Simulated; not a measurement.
# Angle-resolved view of trilayer T-ZrS2, part 3 of 3

Wanted: the bands by layer, the work function or ionisation potential, and valence spectra of trilayer T-ZrS2.

DFT, PBEsol, plane-wave PAW, default files, scalar-relativistic (the session's first sound run).

So far, gap on the k-mesh (eV): step 3 (relaxing the atoms) 0.876; step 4 (bands by layer) 0.848.

## Step 5: With spin–orbit coupling

This step: DFT, PBEsol, plane-wave PAW, default files, with spin-orbit coupling.

Spin–orbit coupling splits and shifts levels of heavy atoms, so the bands are solved again with spinors.

Input file input.yaml:

```yaml
crystal:
  lattice:
    - [3.6299990409, -3.0e-10, 0.0]
    - [-1.8149995202, 3.1436713853, 0.0]
    - [0.0, 0.0, 29.61564]
  atoms:
    - { symbol: S, position: [0.3333333333, 0.6666666667, 0.7354968347] }
    - { symbol: Zr, position: [0.0, 0.0, 0.6867792862] }
    - { symbol: S, position: [0.6666666667, 0.3333333333, 0.6380526416] }
    - { symbol: S, position: [0.3333333333, 0.6666666667, 0.5486367342] }
    - { symbol: Zr, position: [0.0, 0.0, 0.5] }
    - { symbol: S, position: [0.6666666667, 0.3333333333, 0.4513632658] }
    - { symbol: S, position: [0.3333333333, 0.6666666667, 0.3619473584] }
    - { symbol: Zr, position: [0.0, 0.0, 0.3132207138] }
    - { symbol: S, position: [0.6666666667, 0.3333333333, 0.2645031653] }
kpoints:
  mp_grid: { grid: [12, 12, 1] }
  band_path:
    path:
      - [0.3333333333333, 0.3333333333333, 0.0]
      - [0.0, 0.0, 0.0]
      - [0.5, 0.0, 0.0]
      - [0.3333333333333, 0.3333333333333, 0.0]
    npoints: 20
scf:
  occupations: { method: fermi_dirac, width: 0.02 }
  n_extra_bands: 24
hamiltonian:
  xc: pbesol
  pseudopotentials: { kind: paw_fr }
output:
  forces: true
  write_potential: true
  volumetric_format: []
  fatbands: true
magnetization:
  noncollinear: true
  spin_orbit: true
```

Command:

```bash
> dft run input.yaml --threads 4 --pin off --max-ram 10240MiB --backend cpu --events-out ev --progress --plain --runs-dir out
```

Numbers of over 12 decimals in the logs are rounded to 6 here.

What it wrote:

```text
[...]
non-collinear run that drives no moment, with spin-orbit: no starting moment large enough to seed its density (crystal.atoms[].spin), no starting occupations that ask for one, no magnetisation constraint and no magnetic field, so the semilocal B_xc is pinned to zero
Crystal: 9 atoms, lattice volume = 337.960 Å³
Basis set: ecut = 420 eV, 6507 PW (Γ), exchange–correlation on 50×50×400 points (8 copies of the dense FFT grid, shifted against one another)
Bands: 96, of which v1, the nominal top of the filled ones, is band 72 counted from 1 (71 counted from 0)
Symmetry: 12 space group operations + 12 with time reversal
[...]
k-points: 19 of 144
Projection manifold: j_resolved (fully-relativistic pseudo-atomic orbitals)
[...]
SCF iter   1: F=—  HF=-17714.179832 eV  |F-HF|=—  |Δ(HF+E_count)|=         —  Δρ=3.71e-2  dr2=7.10e0  dr2_m=0.00e0 (ungated)  ethr=3.10e-3  |M|=0.00e0 ∫|m|=0.00e0 μB  |m|>n=0.0e0 m-floor=0.0e0 τ_xc=0.0e0  β_m=0.30  ⟨swp⟩=7.2  Hψ=4890  notcnv=0  defer=18
[...]
spin=Noncollinear: Resta preconditioning applied to the charge; magnetization (m_x, m_y, m_z) channels mix plain (no charge-response kernel on spin).
SCF iter   2: F=—  HF=-17712.601649 eV  |F-HF|=—  |Δ(HF+E_count)|=    1.58e0  Δρ=2.23e-2  dr2=2.35e0  dr2_m=0.00e0 (ungated)  ethr=3.10e-3  |M|=0.00e0 ∫|m|=0.00e0 μB  |m|>n=0.0e0 m-floor=0.0e0 τ_xc=0.0e0  β_m=0.48  ⟨swp⟩=2.0  Hψ=1475  notcnv=0  defer=318
[...]
SCF iter  11: F=-17711.918682 eV  HF=-17711.918682 eV  |F-HF|=1.06e-8  |Δ(HF+E_count)|=   5.18e-8  Δρ=1.71e-6  dr2=2.21e-8  dr2_m=0.00e0 (ungated)  ethr=1.39e-10  |M|=0.00e0 ∫|m|=0.00e0 μB  |m|>n=0.0e0 m-floor=0.0e0 τ_xc=0.0e0  ⟨swp⟩=20.3  Hψ=8114  notcnv=0
SCF 1 converged in 11 iterations: F = -17711.918682 eV  dr2 = 2.21e-8
[...]
SCF converged after 11 iterations
Magnetization: |M| = 0.0000 μB,  M = (+0.0000, +0.0000, +0.0000) μB
Absolute magnetization: 0.0000 μB (∫|m|)
  site 0: m = (+0.0000, +0.0000, +0.0000) μB, |m| = 0.0000 μB  (R = 1.05 Å)
  site 1: m = (+0.0000, +0.0000, +0.0000) μB, |m| = 0.0000 μB  (R = 1.05 Å)
  site 2: m = (+0.0000, +0.0000, +0.0000) μB, |m| = 0.0000 μB  (R = 1.05 Å)
  site 3: m = (+0.0000, +0.0000, +0.0000) μB, |m| = 0.0000 μB  (R = 1.05 Å)
  site 4: m = (+0.0000, +0.0000, +0.0000) μB, |m| = 0.0000 μB  (R = 1.05 Å)
  site 5: m = (+0.0000, +0.0000, +0.0000) μB, |m| = 0.0000 μB  (R = 1.05 Å)
  site 6: m = (+0.0000, +0.0000, +0.0000) μB, |m| = 0.0000 μB  (R = 1.05 Å)
  site 7: m = (+0.0000, +0.0000, +0.0000) μB, |m| = 0.0000 μB  (R = 1.05 Å)
  site 8: m = (+0.0000, +0.0000, +0.0000) μB, |m| = 0.0000 μB  (R = 1.05 Å)
Free energy (F): -17711.918682 eV
[...]
Internal energy: -17711.918682 eV  (E = F + TS)
E sigma→0 (E₀):  -17711.918682 eV
Fermi energy:    2.191052 eV
[...]
--- Forces (eV/Å), atoms counted from 1 ---
  atom   1  S      0.00000000    -0.00000000     0.07751740
  atom   2  Zr    -0.00000000     0.00000000     0.08669863
  atom   3  S      0.00000000     0.00000000     0.01831246
  atom   4  S     -0.00000000    -0.00000000     0.01279029
  atom   5  Zr     0.00000000    -0.00000000     0.00000000
  atom   6  S      0.00000000     0.00000000    -0.01279029
  atom   7  S     -0.00000000    -0.00000000    -0.01831246
  atom   8  Zr     0.00000000    -0.00000000    -0.08669863
  atom   9  S      0.00000000     0.00000000    -0.07751740
  max |Σ_I F_I| component: 4.63e-17 eV/Å
--- Band table (eV; the first three rows and the last of 19) ---
  k-point 0: bands = [... 68 lower, 1.7182, 1.7182, 1.7450, 1.7450, 3.2211, 3.2211, 3.2237, 3.2237, ... 20 higher]
  k-point 1: bands = [... 68 lower, 1.4747, 1.4747, 1.7619, 1.7619, 3.2827, 3.2827, 3.3293, 3.3293, ... 20 higher]
  k-point 2: bands = [... 68 lower, 1.2624, 1.2624, 1.6636, 1.6636, 3.2184, 3.2184, 3.2636, 3.2636, ... 20 higher]
  k-point 18: bands = [... 68 lower, 0.0103, 0.0103, 0.3145, 0.3145, 3.9393, 3.9393, 4.0150, 4.0150, ... 20 higher]
```

Wall time 3.3 min (4 threads of Intel Xeon 6975P-C (Granite Rapids), shared host); peak memory 3.1 GiB; 13 min of CPU time.

Numbers from this step:

```
free energy                      : -17711.9187 eV
Fermi energy                     : 2.191 eV
gap on the k-mesh                : 0.8437 eV
gap on the path                  : 0.8431 eV
least direct gap on the path     : 1.476 eV
valence top on path              : 6.00e-4 eV
ionisation potential, upper face : 6.260 eV
ionisation potential, lower face : 6.260 eV
```

Electronic bands along the path, in eV, zero at the valence-band maximum; v1 is the highest filled band, c1 the lowest empty one:

```tsv
point	v4	v3	v2	v1	c1	c2	c3	c4
K	-1.75	-1.75	-1.45	-1.45	2.18	2.18	2.25	2.25
halfway	-0.67	-0.67	-0.62	-0.62	1.80	1.80	1.90	1.90
Γ	-0.04	-0.04	-0.02	-0.02	1.46	1.46	1.46	1.46
halfway	-0.64	-0.64	-0.31	-0.31	1.27	1.27	1.29	1.29
M	-0.97	-0.97	-0.78	-0.78	0.84	0.84	0.93	0.93
halfway	-1.36	-1.36	-1.14	-1.14	1.53	1.53	1.65	1.65
K	-1.75	-1.75	-1.45	-1.45	2.18	2.18	2.25	2.25
```

The two runs compared:

```tsv
quantity	this run	base run	difference
ionisation potential, upper face (eV)	6.2602	6.2653	-0.00510
upper vacuum level less the lowest empty level (Kohn–Sham affinity) (eV)	5.4165	5.4173	-8.0e-4
gap on the k-mesh (eV)	0.84370	0.84802	-0.00432
```

On this path the gap is indirect, 0.84 eV, with the valence top between K and Γ and the conduction bottom at M. The least direct gap is 1.48 eV.

## Step 6: Results

```yaml
ionisation_potential: 6.27 eV
electron_affinity_kohn_sham: 5.42 eV
zr_4d_centre_of_the_filled_part_above_minus_10_ev_from_the_plotted_curve_middle: -2.78 eV
```

What this shows: The valence top of trilayer T-ZrS2 lies 6.27 eV below the vacuum and the lowest empty level 5.42 eV without spin–orbit coupling (6.26 and 5.42 eV with it). The gap on the path is indirect, from a point between K and Γ to M; with spin–orbit coupling it is indirect, from a point between K and Γ to M, 0.84 eV. The scalar-relativistic gap is 0.12 eV wider than in the crystal as given, the usual direction, since the bands that disperse along the stacking narrow in few sheets; relaxation of the sheet may add to it. At 21.2 eV the valence spectrum has its highest listed peaks within 9.95 eV at 1.4 eV (S 3p) and 2.6 eV (S 3p). At 1486.7 eV the valence spectrum has its highest listed peaks within 13 eV at 2.6 eV (mixed, S 3p leading) and 11.6 eV (S 3s), and the deeper Zr 4p line at 26.9 eV is higher still (without the spin–orbit splitting that a measurement shows). The shell named is the one with most of the intensity, cross sections included, not always the one with most states there. The Zr 4d share drops to 1 % at 100 eV: its radial node makes the dipole matrix element pass through a Cooper minimum near there. With spin-orbit coupling on, the ionisation potential stays within 0.02 eV. The affinity uses the Kohn–Sham gap, which is too small, so the true affinity is lower and the true ionisation potential usually higher.

[Logs are printed without paths, hosts, clocks, repeated set-up lines and the standing remarks that a program may print on its own settings, such as how far it seeks lower states.]

[Hosts, paths, dates, database ids (printed as entryN), source tags and the programs' standing remarks are cut or masked in the printed files.]

[Maps of the electrostatic potential energy from the program leave out the sawtooth potential of an applied field or a dipole correction, so their vacuum need not be flat; work functions include it.]
